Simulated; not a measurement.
# Cs2HgSe2 (Pbam): G0W0 against the exchange fraction of its start, part 2 of 2

Wanted: the sensitivity of G0W0 for Cs2HgSe2 (Pbam) to the exact-exchange fraction.

G0W0 on a series of starts, plane waves, PAW. Known limits of the many-body steps: not at the basis limit; no spin-orbit coupling; coarse k mesh.

So far. Step 4 (Start PBE with 35 % screened exact exchange): Against the run with 2×2×4 mesh, 1043 empty bands, screening to 110 eV, PAW set soft_1 files on PBE with 30 % screened exact exchange, the gap moves by +0.08 eV, while the start moved by +0.19 eV.

### Step 5. Start PBE with 40 % screened exact exchange

This step: G0W0 on PBE with a share 0.4 of screened exact exchange (omega 0.2078 1/A), plane waves, PAW; PAW set soft_1.

File input.yaml:

```yaml
crystal:
  lattice:
    - [8.1849, 0.0, 0.0]
    - [0.0, 10.3302, 0.0]
    - [0.0, 0.0, 4.7112]
  atoms:
    - { symbol: Cs, position: [0.39222, 0.83311, 0.5] }
    - { symbol: Cs, position: [0.60778, 0.16689, 0.5] }
    - { symbol: Cs, position: [0.89222, 0.66689, 0.5] }
    - { symbol: Cs, position: [0.10778, 0.33311, 0.5] }
    - { symbol: Hg, position: [0.5, 0.5, 0.0] }
    - { symbol: Hg, position: [0.0, 0.0, 0.0] }
    - { symbol: Se, position: [0.23025, 0.59445, 0.0] }
    - { symbol: Se, position: [0.76975, 0.40555, 0.0] }
    - { symbol: Se, position: [0.73025, 0.90555, 0.0] }
    - { symbol: Se, position: [0.26975, 0.09445, 0.0] }
kpoints:
  mp_grid: { grid: [2, 2, 4] }
hamiltonian:
  xc:
    exchange: pbe
    correlation: pbe
    exx: { coeff: 0.4, omega: 0.2078 }
  pseudopotentials: { kind: paw, paw: { folder: soft_1 } }
scf:
  occupations: { method: fixed }
gw:
  n_empty_bands: 1043
  ecut_chi: 110.0
  qp_bands: [v3, c3]
  qp_kpoints: band_edges
  screening: { model: contour_deformation }
```

Command:

```console
$ dft run input.yaml --threads 2 --pin off --max-ram 92160MiB --backend cuda --events-out ev --progress --plain --runs-dir out --devices 1 --max-vram 13GiB
```

Numbers of over 12 decimals in the logs are rounded to 6 here.

What it wrote:

```text
GPUs: using 1 of 1 available (devices: 1).
[...]
GPU FFT provider: cuFFT
GPU libraries: cuBLAS 13.8.2, cuFFT 12.4.0, cuSOLVER 12.3.4
Crystal: 10 atoms, lattice volume = 398.340 Å³
Basis set: ecut = 420 eV, 7743 PW (Γ)
Bands: 84, of which v1, the nominal top of the filled ones, is band 70 counted from 1 (69 counted from 0)
Symmetry: 8 space group operations
[...]
k-points: 12 of 16
[...]
1    68      3.6542   -17.0928     1.6624   -15.0973  0.7989     3.3196     3.3211  root
     1    69      3.8064   -17.2222     1.6356   -15.2502  0.8011     3.4685     3.4700  root
[...]
11    70      4.0565   -17.5307     1.5981   -15.6057  0.8026     3.7284     3.7297  root
    11    71      7.8571    -4.6194    -2.8522    -7.6530  0.8506     8.0388     8.0385  root
    11    72      7.8571    -4.6194    -2.8522    -7.6530  0.8506     8.0388     8.0385  root
    11    73      9.0017    -9.4571    -3.1469   -13.0579  0.8332     9.4576     9.4557  root
[key lines of the parts left out:]
Free energy (F): -72252.484698 eV
Fermi energy:    4.173452 eV
```

Elapsed: 8.4 min, on 1 × NVIDIA H100 80GB HBM3 (shared by 6 runs) with 2 threads of AMD EPYC 7R13 (Zen 3), shared host; peak memory 5.7 GiB.

This step gave:

```
bands summed                                 : 1113
RPA ε∞ on this mesh (eigenvalues)            : 2.693, 2.879, 3.534
plane waves in the screening matrix          : 1017
G0W0 gap on the mesh                         : 4.119 eV
k of the valence top                         : -0.5, 0, 0
k of the conduction bottom                   : 0, 0, 0
starting gap on the mesh                     : 3.445 eV
least direct G0W0 gap on the computed points : 4.159 eV
```

Against the run with 2×2×4 mesh, 1043 empty bands, screening to 110 eV, PAW set soft_1 files on PBE with 35 % screened exact exchange, the gap moves by +0.07 eV, while the start moved by +0.19 eV.

### Step 6. Start PBE with 60 % screened exact exchange

This step: G0W0 on PBE with a share 0.6 of screened exact exchange (omega 0.2078 1/A), plane waves, PAW; PAW set soft_1.

Edit input.yaml of step 5 so:

```diff
@@ -22,3 +22,3 @@
     correlation: pbe
-    exx: { coeff: 0.4, omega: 0.2078 }
+    exx: { coeff: 0.6, omega: 0.2078 }
   pseudopotentials: { kind: paw, paw: { folder: soft_1 } }
```

What it wrote:

```text
GPUs: using 1 of 1 available (devices: 1).
[...]
GPU FFT provider: cuFFT
GPU libraries: cuBLAS 13.8.2, cuFFT 12.4.0, cuSOLVER 12.3.4
Crystal: 10 atoms, lattice volume = 398.340 Å³
Basis set: ecut = 420 eV, 7743 PW (Γ)
Bands: 84, of which v1, the nominal top of the filled ones, is band 70 counted from 1 (69 counted from 0)
Symmetry: 8 space group operations
[...]
k-points: 12 of 16
[...]
1    68      3.0997   -17.0960     1.4957   -15.6819  0.8190     3.1812     3.1813  root
     1    69      3.2572   -17.2164     1.4726   -15.8197  0.8207     3.3329     3.3330  root
[...]
11    70      3.5166   -17.5009     1.4406   -16.1392  0.8220     3.5954     3.5955  root
    11    71      8.0078    -4.4264    -2.7572    -7.3118  0.8653     8.1361     8.1360  root
    11    72      8.0078    -4.4264    -2.7572    -7.3118  0.8653     8.1361     8.1360  root
    11    73      9.3378    -9.0226    -3.0348   -12.3620  0.8503     9.6430     9.6423  root
[key lines of the parts left out:]
Free energy (F): -72279.286550 eV
Fermi energy:    3.642470 eV
```

Wall time 7 min (1 × NVIDIA H100 80GB HBM3 (shared by 6 runs) with 2 threads); peak memory 5.6 GiB; 9.8 min of CPU time.

This step gave:

- bands summed: 1113
- RPA ε∞ on this mesh (eigenvalues): 2.497, 2.649, 3.192
- plane waves in the screening matrix: 1017
- G0W0 gap on the mesh: 4.396 eV
- k of the valence top: -0.5, 0, 0
- k of the conduction bottom: 0, 0, 0
- starting gap on the mesh: 4.210 eV
- least direct G0W0 gap on the computed points: 4.438 eV

Against the run with 2×2×4 mesh, 1043 empty bands, screening to 110 eV, PAW set soft_1 files on PBE with 40 % screened exact exchange, the gap moves by +0.28 eV, while the start moved by +0.76 eV.

### Step 7. The series

All with 2×2×4 mesh, 1043 empty bands, screening to 110 eV, PAW set soft_1 files. The hybrids mix exact exchange into PBE, at short range alone; the row at zero is PBE. Times are wall times on 1 × NVIDIA H100 80GB HBM3 (shared by 6 runs) with 2 threads of AMD EPYC 7R13 (Zen 3), shared host, good to a factor of about two.

| exact-exchange fraction | starting gap (eV) | G0W0 gap (eV) | shift (eV) | mean RPA ε∞ | time |
| --- | --- | --- | --- | --- | --- |
| 0 | 2.00 | 3.45 | +1.44 | 3.83 | 5.4 min |
| 0.3 | 3.07 | 3.97 | +0.90 | 3.19 | 11 min |
| 0.35 | 3.26 | 4.04 | +0.79 | 3.11 | 11 min |
| 0.4 | 3.44 | 4.12 | +0.67 | 3.04 | 8.4 min |
| 0.6 | 4.21 | 4.40 | +0.19 | 2.78 | 7 min |

The parts of the quasiparticle energy at the two band edges (eV; QP = start + Σx + Σc − Vxc):

| run | edge | start | Σx | Σc | Vxc | Z | QP |
| --- | --- | --- | --- | --- | --- | --- | --- |
| PBE | valence top | 5.17 | -17.60 | 1.97 | -14.66 | 0.75 | 4.19 |
| PBE | conduction bottom | 7.18 | -9.41 | -2.99 | -12.87 | 0.80 | 7.64 |
| PBE with 60 % screened exact exchange | valence top | 3.64 | -17.53 | 1.42 | -16.19 | 0.82 | 3.72 |
| PBE with 60 % screened exact exchange | conduction bottom | 7.85 | -8.11 | -2.79 | -11.17 | 0.86 | 8.12 |

For a hybrid start, Vxc holds its share of exact exchange.

### Step 8. Results

```yaml
pbe: start 2.00 eV, G0W0 3.45 eV
pbe_with_30_screened_exact_exchange: start 3.07 eV, G0W0 3.97 eV
pbe_with_35_screened_exact_exchange: start 3.26 eV, G0W0 4.04 eV
pbe_with_40_screened_exact_exchange: start 3.44 eV, G0W0 4.12 eV
pbe_with_60_screened_exact_exchange: start 4.21 eV, G0W0 4.40 eV
known_limits: not at the basis limit; no spin-orbit coupling; coarse k mesh
```

What this shows: From 0 to 0.6 the starting gap changes by +2.21 eV and the G0W0 gap by +0.95 eV, while the mean ε∞ goes from 3.83 to 2.78. The correction stays positive over the whole series, so no start here reproduces itself. Bands and cutoff are finite, so the gap is not at the basis limit. The miss can reach some tenths of an eV and take either sign; the mesh is an error of its own. The 2×2×4 mesh is coarse for this cell (its supercell is 16 Å along the shortest edge). The RPA ε∞ on it, from the PBE start, is 3.32, 3.61 and 4.58; such meshes misread the long-range screening, most where the gap is narrow. The many-body steps are scalar-relativistic: spin-orbit coupling is not in them.

[Paths, hosts, dates, memory and timing lines, banners, echoed tables and standing remarks are left out of the program output.]

[Logs are printed without paths, hosts, clocks, repeated set-up lines and the standing remarks that a program may print on its own settings, such as how far it seeks lower states.]

[Runs of the session that timed out or met a known fault of the program may be left out.]

[Cells called generated may have been cut or substituted from an entry of the Crystallography Open Database or the Materials Project.]

[Hosts, paths, dates, database ids (printed as entryN), source tags and the programs' standing remarks are cut or masked in the printed files.]
